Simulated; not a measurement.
# InAs (F-43m) under biaxial strain in the (111) plane

Wanted: the shifts of the zone-centre modes of InAs (F-43m) with strain.

Calculated with an electronic-structure code; DFT PBEsol, scalar-relativistic, plane waves, PAW; PAW set soft_1.

The database entry behind the starting cell differs from later determinations by our own check (about 0.4 % short), so it need not match the best structure at ambient conditions.

## (1) Set-up

Symmetry: F-43m, No. 216, cubic system. The conventional cell has a = 6.036 Å, b = 6.036 Å, c = 6.036 Å, α = 90.00°, β = 90.00°, γ = 90.00°. Nearest to As lie 4 In at 2.61 Å. In has 4 As at 2.61 Å nearest. Farther neighbours are not listed.

Coordinates:

```cif
data_structure
_symmetry_space_group_name_H-M 'F-43m'
_symmetry_Int_Tables_number 216
_cell_length_a 6.0360
_cell_length_b 6.0360
_cell_length_c 6.0360
_cell_angle_alpha 90.000
_cell_angle_beta 90.000
_cell_angle_gamma 90.000
_cell_volume 219.91
loop_
_atom_site_label
_atom_site_type_symbol
_atom_site_symmetry_multiplicity
_atom_site_Wyckoff_symbol
_atom_site_fract_x
_atom_site_fract_y
_atom_site_fract_z
_atom_site_occupancy
As1 As 4 c 0.25000 0.25000 0.25000 1
In1 In 4 a 0.00000 0.00000 0.00000 1
```

## (2) Bringing the structure to rest

The cell and atoms are relaxed, since residual forces and stress would shift the frequencies.

input.yaml

```yaml
crystal:
  lattice:
    - [0.0, 3.018, 3.018]
    - [3.018, 0.0, 3.018]
    - [3.018, 3.018, 0.0]
  atoms:
    - { symbol: As, position: [0.75, 0.75, 0.75] }
    - { symbol: In, position: [0.0, 0.0, 0.0] }
kpoints:
  mp_grid: { grid: [12, 12, 12] }
hamiltonian:
  xc: pbesol
  pseudopotentials: { kind: paw, paw: { folder: soft_1 }, xc_functional: pbe }
scf:
  occupations: { method: gaussian, width: 0.1 }
output:
  forces: true
  stress: true
  eigenvalues: true
relax:
  adjacent_minimum: "off"
  f_tol: 0.005
  max_steps: 80
  cell: { stress_tol: 0.05 }
```

Started as:

```
$ dft run input.yaml --threads 4 --pin off --max-ram 10240MiB --backend cpu --events-out ev --progress --plain --runs-dir out
```

Numbers of over 12 decimals in the logs are rounded to 6 here.

The log of the run:

```text
Engine: dft, aarch64-unknown-linux-gnu
Pseudopotentials: kind: paw
Pseudopotential: As, paw, valence charge 15, recommended cutoff 420 eV (normal), soft_1/As.paw
Pseudopotential: In, paw, valence charge 13, recommended cutoff 420 eV (normal), soft_1/In.paw
Functional definition: PBEsol
  exchange = pbesol_x
  correlation = pbesol_c
Crystal: 2 atoms, lattice volume = 54.978 Å³
Basis set: ecut = 420 eV, 1067 PW (Γ), exchange–correlation on 60×60×60 points (8 copies of the dense FFT grid, shifted against one another)
Bands: 18, of which v1, the nominal top of the filled ones, is band 14 counted from 1 (13 counted from 0)
Symmetry: 24 space group operations
Space group: F-43m (ITA 216), of the structure as read, at distance tolerance 3.8e-5 Å
k-points: 72 of 1728 (time reversal used)
Non-local potential: As, projectors of the file, l = 0: 2, l = 1: 2, l = 2: 3, l = 3: 1
Non-local potential: In, projectors of the file, l = 0: 2, l = 1: 2, l = 2: 2, l = 3: 1
PAW form: soft (Blöchl's): semilocal exchange-correlation on the pseudo side does not see the compensation charge
PAW frozen core: As, regenerated for the run's functional, and the local potential with it (the file was generated under x = pbe(κ = 0.804, μ = 0.219515), c = pbe(β = 0.066725))
PAW frozen core: In, regenerated for the run's functional, and the local potential with it (the file was generated under x = pbe(κ = 0.804, μ = 0.219515), c = pbe(β = 0.066725))
PAW one-centre angular grid: As, 590 points (default); XC on 64 Gauss nodes
PAW one-centre angular grid: In, 590 points (default); XC on 64 Gauss nodes
Initial density: superposition of atomic densities (chi_scale 0.1, normalization cell, long waves kept (reshape's long-wave potential 0.00 eV rms))
Initial wavefunctions: pseudopotential atomic-orbital guess
Functional: x = pbesol(κ = 0.804, μ = 0.123457), c = pbesol(β = 0.046)
SCF iter   1: F=—  HF=-10338.982068 eV  |F-HF|=—  |Δ(HF+E_count)|=         —  Δρ=2.89e-2  dr2=3.68e-1  ethr=3.10e-3  ⟨swp⟩=6.0  Hψ=6471  notcnv=0
preconditioner: auto → none  [insulator: Δε(μ)=0.853 eV  Ē_g=14.704 eV  σ=0.100 eV  W_gap=0.80  n_scr=14 (ndim 8)  ℏωp=21.2 eV  f_vac=0.007  D(μ)=0.03/eV (n_scr^D=0)  ε∞_Penn≈3.1]
SCF iter   2: F=—  HF=-10338.903289 eV  |F-HF|=—  |Δ(HF+E_count)|=   7.88e-2  Δρ=1.32e-2  dr2=6.73e-2  ethr=1.32e-3  ⟨swp⟩=2.0  Hψ=2158  notcnv=0
SCF iter   3: F=—  HF=-10338.892022 eV  |F-HF|=—  |Δ(HF+E_count)|=   1.13e-2  Δρ=2.02e-3  dr2=5.13e-3  ethr=2.41e-4  ⟨swp⟩=3.0  Hψ=2236  notcnv=0
SCF iter   4: F=—  HF=-10338.890143 eV  |F-HF|=—  |Δ(HF+E_count)|=   1.88e-3  Δρ=6.23e-4  dr2=1.03e-4  ethr=1.83e-5  ⟨swp⟩=2.0  Hψ=2305  notcnv=0
SCF iter   5: F=—  HF=-10338.890170 eV  |F-HF|=—  |Δ(HF+E_count)|=   2.70e-5  Δρ=1.90e-4  dr2=7.12e-6  ethr=3.68e-7  ⟨swp⟩=3.0  Hψ=2305  notcnv=0
SCF iter   6: F=—  HF=-10338.890178 eV  |F-HF|=—  |Δ(HF+E_count)|=   7.37e-6  Δρ=1.44e-5  dr2=8.74e-8  ethr=3.57e-10  ⟨swp⟩=5.0  Hψ=6608  notcnv=0
SCF iter   7: F=-10338.890178 eV  HF=-10338.890178 eV  |F-HF|=1.30e-8  |Δ(HF+E_count)|=   7.63e-9  Δρ=4.70e-6  dr2=1.04e-8  ethr=3.12e-10  ⟨swp⟩=3.0  Hψ=4697  notcnv=0
SCF 1 converged in 7 iterations: F = -10338.890178 eV  dr2 = 1.04e-8
  greatest PAW one-centre occupation: 0.999 electrons in one spin orbital (limit 2), on the As atom at site 0 (counted from 0), in its partial waves of l = 2
relax step   1: F+E_penalty+E_count = -10338.89017784 eV  Δ(F+E_penalty+E_count) = +0.000e0 eV  max|allowed force component| = 1.168e-16 eV/Å  Δτ_max = 0.0000 Å  P = +1.506 GPa  Ω = 54.978 Å³  (7 SCF iters, dr2 threshold 1.00e-7 eV, accepted)
Crystal: 2 atoms, lattice volume = 56.868 Å³
Basis set: ecut = 420 eV, 1139 PW (Γ), exchange–correlation on 60×60×60 points (8 copies of the dense FFT grid, shifted against one another)
Initial density: handed on by an earlier stage of this run
Initial wavefunctions: those handed on with the density
iter 1 solved again at ethr=3.62e-6 eV; its pass at ethr=3.10e-3 eV (dr2=1.01e-3 eV) is discarded
SCF iter   1: F=—  HF=-10338.895826 eV  |F-HF|=—  |Δ(HF+E_count)|=         —  Δρ=1.13e-3  dr2=9.90e-4  ethr=3.62e-6  ⟨swp⟩=2.0  Hψ=8454  notcnv=0
preconditioner: auto → none  [insulator: Δε(μ)=0.685 eV  Ē_g=14.525 eV  σ=0.100 eV  W_gap=0.81  n_scr=14 (ndim 8)  ℏωp=20.9 eV  f_vac=0.104  D(μ)=0.03/eV (n_scr^D=0)  ε∞_Penn≈3.1]
SCF iter   2: F=—  HF=-10338.895716 eV  |F-HF|=—  |Δ(HF+E_count)|=   1.10e-4  Δρ=4.99e-4  dr2=1.31e-4  ethr=3.54e-6  ⟨swp⟩=2.0  Hψ=1549  notcnv=0
SCF iter   3: F=—  HF=-10338.895735 eV  |F-HF|=—  |Δ(HF+E_count)|=   1.87e-5  Δρ=1.61e-4  dr2=2.12e-5  ethr=4.67e-7  ⟨swp⟩=2.0  Hψ=2304  notcnv=0
SCF iter   4: F=—  HF=-10338.895735 eV  |F-HF|=—  |Δ(HF+E_count)|=   2.52e-7  Δρ=3.55e-5  dr2=4.43e-7  ethr=7.57e-8  ⟨swp⟩=2.0  Hψ=2305  notcnv=0
SCF iter   5: F=-10338.895735 eV  HF=-10338.895735 eV  |F-HF|=2.71e-8  |Δ(HF+E_count)|=   4.81e-7  Δρ=8.85e-6  dr2=2.52e-8  ethr=7.14e-10  ⟨swp⟩=5.6  Hψ=5903  notcnv=0
SCF 2 converged in 5 iterations: F = -10338.895735 eV  dr2 = 2.52e-8
relax step   2: F+E_penalty+E_count = -10338.89573542 eV  Δ(F+E_penalty+E_count) = -5.558e-3 eV  max|allowed force component| = 2.559e-17 eV/Å  Δτ_max = 0.0000 Å  P = -0.458 GPa  Ω = 56.868 Å³  energy of the carried Pulay correction = -2.512e-4 eV  (5 SCF iters, dr2 threshold 2.00e-7 eV, accepted)
Crystal: 2 atoms, lattice volume = 56.416 Å³
iter 1 solved again at ethr=2.30e-7 eV; its pass at ethr=3.10e-3 eV (dr2=6.43e-5 eV) is discarded
SCF iter   1: F=—  HF=-10338.896484 eV  |F-HF|=—  |Δ(HF+E_count)|=         —  Δρ=2.64e-4  dr2=5.28e-5  ethr=2.30e-7  ⟨swp⟩=2.0  Hψ=7553  notcnv=0
preconditioner: auto → none  [insulator: Δε(μ)=0.712 eV  Ē_g=14.556 eV  σ=0.100 eV  W_gap=0.80  n_scr=14 (ndim 8)  ℏωp=21.0 eV  f_vac=0.091  D(μ)=0.03/eV (n_scr^D=0)  ε∞_Penn≈3.1]
SCF iter   2: F=—  HF=-10338.896476 eV  |F-HF|=—  |Δ(HF+E_count)|=   7.53e-6  Δρ=1.16e-4  dr2=6.94e-6  ethr=1.89e-7  ⟨swp⟩=2.0  Hψ=1542  notcnv=0
SCF iter   3: F=—  HF=-10338.896477 eV  |F-HF|=—  |Δ(HF+E_count)|=   5.29e-7  Δρ=3.71e-5  dr2=1.12e-6  ethr=2.48e-8  ⟨swp⟩=2.0  Hψ=2304  notcnv=0
SCF iter   4: F=-10338.896477 eV  HF=-10338.896477 eV  |F-HF|=2.07e-8  |Δ(HF+E_count)|=   1.04e-7  Δρ=8.29e-6  dr2=2.27e-8  ethr=7.14e-10  ⟨swp⟩=6.1  Hψ=6195  notcnv=0
SCF 3 converged in 4 iterations: F = -10338.896477 eV  dr2 = 2.27e-8
relax step   3: F+E_penalty+E_count = -10338.89647665 eV  Δ(F+E_penalty+E_count) = -7.412e-4 eV  max|allowed force component| = 2.996e-17 eV/Å  Δτ_max = 0.0000 Å  P = -0.022 GPa  Ω = 56.416 Å³  energy of the carried Pulay correction = -1.918e-4 eV  (4 SCF iters, dr2 threshold 2.00e-7 eV, accepted)
Initial wavefunctions: pseudopotential atomic-orbital guess (no wavefunctions were taken with the density)
iter 1 solved again at ethr=6.61e-8 eV; its pass at ethr=3.10e-3 eV (dr2=1.85e-5 eV) is discarded
SCF iter   1: F=—  HF=-10338.896657 eV  |F-HF|=—  |Δ(HF+E_count)|=         —  Δρ=6.03e-5  dr2=1.20e-7  ethr=6.61e-8  ⟨swp⟩=3.0  Hψ=10026  notcnv=0
preconditioner: auto → none  [insulator: Δε(μ)=0.711 eV  Ē_g=14.557 eV  σ=0.100 eV  W_gap=0.80  n_scr=14 (ndim 8)  ℏωp=21.0 eV  f_vac=0.092  D(μ)=0.03/eV (n_scr^D=0)  ε∞_Penn≈3.1]
SCF iter   2: F=—  HF=-10338.896673 eV  |F-HF|=—  |Δ(HF+E_count)|=   1.59e-5  Δρ=3.02e-5  dr2=3.41e-8  ethr=4.30e-10  ⟨swp⟩=2.0  Hψ=2238  notcnv=0
SCF iter   3: F=—  HF=-10338.896678 eV  |F-HF|=—  |Δ(HF+E_count)|=   4.56e-6  Δρ=4.80e-6  dr2=1.41e-9  ethr=1.22e-10  ⟨swp⟩=2.0  Hψ=1585  notcnv=0
SCF iter   4: F=—  HF=-10338.896678 eV  |F-HF|=—  |Δ(HF+E_count)|=   1.09e-7  Δρ=3.70e-7  dr2=4.47e-11  ethr=5.04e-12  ⟨swp⟩=2.0  Hψ=2305  notcnv=0
SCF iter   5: F=-10338.896678 eV  HF=-10338.896678 eV  |F-HF|=1.82e-12  |Δ(HF+E_count)|=  1.73e-10  Δρ=1.57e-7  dr2=1.10e-11  ethr=1.00e-12  ⟨swp⟩=6.0  Hψ=5633  notcnv=0
SCF 4 converged in 5 iterations: F = -10338.896678 eV  dr2 = 1.10e-11
relax step   4: F+E_penalty+E_count = -10338.89667806 eV  Δ(F+E_penalty+E_count) = -2.014e-4 eV  max|allowed force component| = 2.642e-17 eV/Å  Δτ_max = 0.0000 Å  P = -0.021 GPa  Ω = 56.416 Å³  stress off target by 2.06e-2 GPa  SCF on the basis re-selected at this cell (its energy is not comparable with the rows above)  (5 SCF iters)
basis re-selected at this cell: Δ(F+E_penalty+E_count) = -2.014e-4 eV, ΔP = +0.001 GPa vs the last step (what re-selecting the basis moved, of the pressure what is left beyond the Pulay correction that the steps carried, after the strain that the cell walked since its last selection, with what the two solves' SCF thresholds leave and, on support functions, any second-order correction that the steps lacked; it is no m [...]
SCF converged after 5 iterations
Free energy (F): -10338.896678 eV
Harris-Foulkes:  -10338.896678 eV  (|F-HF|=1.82e-12)
Internal energy: -10338.896525 eV  (E = F + TS)
E sigma→0 (E₀):  -10338.896601 eV
Entropy (-TS):   -0.000153 eV (-0.077 meV/atom)
Fermi energy:    7.330912 eV
--- Per-component energies (eV) ---
  E_band       = -326.964445
  E_kinetic    = 316.588757
  E_local      = -3506.445068  (includes V_loc(G=0)·N_el)
  E_nonlocal   = -63.451481
  E_hartree    = 1740.260960
  E_xc         = -211.376974
  E_vxc        = -163.006560  (∫ρ·V_xc dr)
  E_paw        = -6109.537308  (= ΣΔE_a)
  E_vpaw       = -391.172179  (= ΣTr[D̂ρ^β])
  E_aug_tail   = 0.000146  (compensation charges beyond the density's cutoff)
  E_ewald      = -2506.137891
  E_core_change = 1.202334  (= ΣΔE_core)
  E_smearing   = -0.000153  (= −TS)
  E_closure    = 0.000000  (closes the sum)
  Σ components = -10338.896678   (vs F -10338.896678, Δ=0.00e0)
--- Forces (eV/Å), atoms counted from 1 ---
  atom   1  As     0.00000000     0.00000000    -0.00000000
  atom   2  In    -0.00000000     0.00000000     0.00000000
  max |Σ_I F_I| component: 4.43e-17 eV/Å
--- Stress (GPa, compression-positive) ---
       -0.020584       0.000000       0.000000
        0.000000      -0.020584       0.000000
        0.000000       0.000000      -0.020584
  P = ⅓ Tr σ = -0.0206 GPa (-0.206 kbar)
--- Band table (eV; the first three rows and the last of 72) ---
  k-point 0: bands = [... 10 lower, -4.4917, 6.8797, 7.2703, 7.2703, 7.2703, 11.1292, 11.1292, 11.1292]
  k-point 1: bands = [... 10 lower, -4.4212, 5.9264, 7.1811, 7.1811, 7.9810, 11.1431, 11.2616, 11.2616]
  k-point 2: bands = [... 10 lower, -4.2177, 4.7308, 6.9644, 6.9644, 8.3953, 11.4818, 11.5647, 11.5647]
  k-point 71: bands = [... 10 lower, -2.5038, 1.6237, 4.3733, 4.4569, 11.3649, 11.4769, 12.1443, 13.2472]
--- Relaxed structure (3 steps of the walk, 3 accepted, 1 SCFs on fresh bases) ---
  F+E_penalty+E_count = -10338.89667806 eV   max|allowed force component| = 2.642e-17 eV/Å   (the final SCF, on the basis selected at the relaxed cell)
  cell:  # Å, volume = 56.4158 Å³
    - [0, 3.044086, 3.044086]
    - [3.044086, 0, 3.044086]
    - [3.044086, 3.044086, 0]
  atoms:
    - { symbol: As, position: [0.75, 0.75, 0.75] }
    - { symbol: In, position: [0, 0, 0] }
```

It took 13 s on 4 threads of Arm Neoverse N1, shared host; peak memory 0.43 GiB.

The steps of the relaxation:

```tsv
step	energy less that of the first step (eV)	largest force component (eV/Å)	pressure (GPa)	volume (Å³)
1	0.0000	0.0000	1.51	54.98
2	-0.0056	0.0000	-0.46	56.87
3	-0.0063	0.0000	-0.02	56.42
4*	-0.0065	0.0000	-0.02	56.42
```

Relaxation steps marked * repeat the geometry before them on a plane-wave basis chosen anew for their cell, so energy and pressure can jump there.

Forces are held to the 24 operations that the run works with; a distortion that breaks them can't arise in this run.

```tsv
conventional cell, symmetrised	before	after	change
a (Å)	6.036	6.088	+0.9 %
b (Å)	6.036	6.088	+0.9 %
c (Å)	6.036	6.088	+0.9 %
volume (Å³/atom)	27.49	28.21	+2.6 %
```

The relaxed structure:

```
As In
1.0
     0.00000    3.04409    3.04409
     3.04409    0.00000    3.04409
     3.04409    3.04409    0.00000
As In
1 1
Direct
  0.75000 0.75000 0.75000
  0.00000 0.00000 0.00000
```

Numbers from this step:

| Item | Value |
| --- | --- |
| pressure | -0.02058 GPa |
| volume per atom | 28.21 Å³ |
| gap on the k-mesh | 0 eV |

In this step the volume went from 27.49 to 28.21 Å³/atom.

## (3) Tight relaxation

At this level the gap closes at Γ, and partly filled states there would soften the modes. So, after a tight relaxation on a Γ-centred mesh that is not shown, the volume is relaxed again on 12×12×12 points shifted off Γ, the mesh of all runs that follow.

input.yaml, the sections that differ from step 2:

```yaml
crystal:
  lattice:
    - [0.0, 3.0435680483, 3.0435680483]
    - [3.0435680483, 0.0, 3.0435680483]
    - [3.0435680483, 3.0435680483, 0.0]
  atoms:
    - { symbol: As, position: [0.75, 0.75, 0.75] }
    - { symbol: In, position: [0.0, 0.0, 0.0] }
kpoints:
  mp_grid: { grid: [12, 12, 12], shift: [0.5, 0.5, 0.5] }
scf:
  occupations: { method: gaussian, width: 0.015 }
relax:
  adjacent_minimum: "off"
  f_tol: 0.001
  max_steps: 60
  cell: { stress_tol: 0.01, fix: [shape] }
# hamiltonian, output: as in step 2
```

The log of the run:

```text
[...]
k-point 181: bands = [... 10 lower, -3.0310, 1.6092, 5.7732, 6.2316, 8.6463, 11.6824, 12.0921, 14.1667]
--- Relaxed structure (2 steps of the walk, 2 accepted, 1 SCFs on fresh bases) ---
[...]
cell:  # Å, volume = 56.3924 Å³
    - [0, 3.043666, 3.043666]
    - [3.043666, 0, 3.043666]
    - [3.043666, 3.043666, 0]
  atoms:
    - { symbol: As, position: [0.749980, 0.749980, 0.749980] }
    - { symbol: In, position: [2.0458794734657996e-5, 2.045879473465799e-5, 2.0458794734657992e-5] }
[key lines of the parts left out:]
SCF converged after 6 iterations
Free energy (F): -10338.896946 eV
Fermi energy:    7.428747 eV
P = ⅓ Tr σ = -0.0015 GPa (-0.015 kbar)
```

The job ended after 25 s (4 threads; peak memory 0.52 GiB; 98 s of CPU time).

Little changed from the start: no atom moved by 0.005 Å and no cell edge by 0.1 %.

This step gave:

```
pressure          : -0.001457 GPa
gap on the k-mesh : 0.3532 eV
volume per atom   : 28.20 Å³
```

The largest force component left is 0.60 meV/Å and the pressure is -0.001 GPa, within the tolerances set. The cell now holds 28.20 Å³/atom.

## (4) Zone-centre response at rest

The force constants come from the linear response of the density to a displacement.

The modes at rest are the reference of the series.

input.yaml, the sections that differ from step 3:

```yaml
crystal:
  lattice:
    - [0.0, 3.0436657556, 3.0436657556]
    - [3.0436657556, 0.0, 3.0436657556]
    - [3.0436657556, 3.0436657556, 0.0]
  atoms:
    - { symbol: As, position: [0.7499795412, 0.7499795412, 0.7499795412] }
    - { symbol: In, position: [2.04588e-05, 2.04588e-05, 2.04588e-05] }
output:
  eigenvalues: true
phonons:
  method: dfpt
# kpoints, hamiltonian, scf: as in step 3
# relax: removed
```

The log of the run:

```text
[...]
Crystal: 2 atoms, lattice volume = 56.392 Å³
Basis set: ecut = 420 eV, 1067 PW (Γ), exchange–correlation on 60×60×60 points (8 copies of the dense FFT grid, shifted against one another)
Bands: 18, of which v1, the nominal top of the filled ones, is band 14 counted from 1 (13 counted from 0)
Symmetry: 6 space group operations
k-points: 468 of 1728 (irreducible under 2 space group operations, time reversal used)
[...]
SCF iter   1: F=—  HF=-10338.985608 eV  |F-HF|=—  |Δ(HF+E_count)|=         —  Δρ=2.81e-2  dr2=3.56e-1  ethr=3.10e-3  ⟨swp⟩=6.0  Hψ=42154  notcnv=0
[...]
SCF iter  10: F=-10338.896946 eV  HF=-10338.896946 eV  |F-HF|=1.82e-12  |Δ(HF+E_count)|=  1.82e-12  Δρ=2.37e-8  dr2=4.21e-13  ethr=1.00e-12  ⟨swp⟩=5.0  Hψ=34179  notcnv=0
SCF 1 converged in 10 iterations: F = -10338.896946 eV  dr2 = 4.21e-13
[...]
DFPT response loops at Γ: preconditioner auto → none (the input reference at scf.mixing.eps_inf says where Resta's filter doesn't serve); β = 0.50; Broyden in place of MSR1
SCF converged after 10 iterations
Free energy (F): -10338.896946 eV
[...]
Internal energy: -10338.896946 eV  (E = F + TS)
E sigma→0 (E₀):  -10338.896946 eV
Fermi energy:    7.428746 eV
[...]
--- Band table (eV; the first three rows and the last of 468) ---
  k-point 0: bands = [... 10 lower, -4.4714, 6.4989, 7.2519, 7.2519, 7.6051, 11.1297, 11.1698, 11.1698]
  k-point 1: bands = [... 10 lower, -4.3780, 5.6520, 6.9955, 7.2049, 8.2111, 11.0774, 11.2559, 11.5152]
  k-point 2: bands = [... 10 lower, -4.1548, 4.5083, 6.7028, 7.0101, 8.5523, 11.3902, 11.5294, 11.9405]
  k-point 467: bands = [... 10 lower, -3.0623, 1.5863, 6.1582, 6.2786, 8.2780, 11.8184, 11.9615, 14.0375]
--- Phonons (Γ-DFPT): 2 representative perturbations + reference, on 468 of 1728 k-points (Σ response iterations 6) ---
  k mesh reduced under 2 symmetry operations, with k and −k counted as one. Each operation leaves every solved perturbation unchanged. A smaller set is not used because it would not reduce the number of displacements times k-points to solve
  ASR residual: 4.608e-5 → 0.000e0 eV/Å²; symmetrization residual: 1.769e-5 eV/Å²
  ASR residual per site (eV/Å²): 1.76e-5 4.61e-5
  Γ frequencies (cm⁻¹): 0.00 0.00 0.00 209.49 209.49 209.49
  non-analytic LO–TO correction: not included (Born effective charges unavailable; polar crystals: no LO–TO splitting at Γ)
```

Run time: 64 s. Hardware: 4 threads; peak memory 1.5 GiB.

This step gave:

| Item | Value |
| --- | --- |
| sum-rule residual before enforcement | 4.61e-5 eV/Å² |
| highest optical mode at the zone centre (no LO-TO term) | 209.5 cm⁻¹ |
| lowest optical zone-centre mode | 209.5 cm⁻¹ |

Patterns of degenerate modes are one choice out of their space. The modes at Γ (shares of kinetic energy by element, %):

```tsv
mode	frequency (cm⁻¹)	As %	In %
1	0.0	39	61
2	0.0	39	61
3	0.0	39	61
4	209.5	61	39
5	209.5	61	39
6	209.5	61	39
```

Displacements in mode 5 (209.5 cm⁻¹), the largest set to 1:
```
As1  0.00  1.00 -1.00
In2  0.00 -0.65  0.65
```

Before it was imposed, the acoustic sum rule was missed by 4.6e-5 eV/Å². Small misses are needed for a sound result but don't prove that mesh and cutoff are converged. The lowest optical mode is real, 209 cm⁻¹.

(Part 1 of 2 ends here.)

[Logs are printed without paths, hosts, clocks, repeated set-up lines and the standing remarks that a program may print on its own settings, such as how far it seeks lower states.]

[Hosts, paths, dates, database ids (printed as entryN), source tags and the programs' standing remarks are cut or masked in the printed files.]
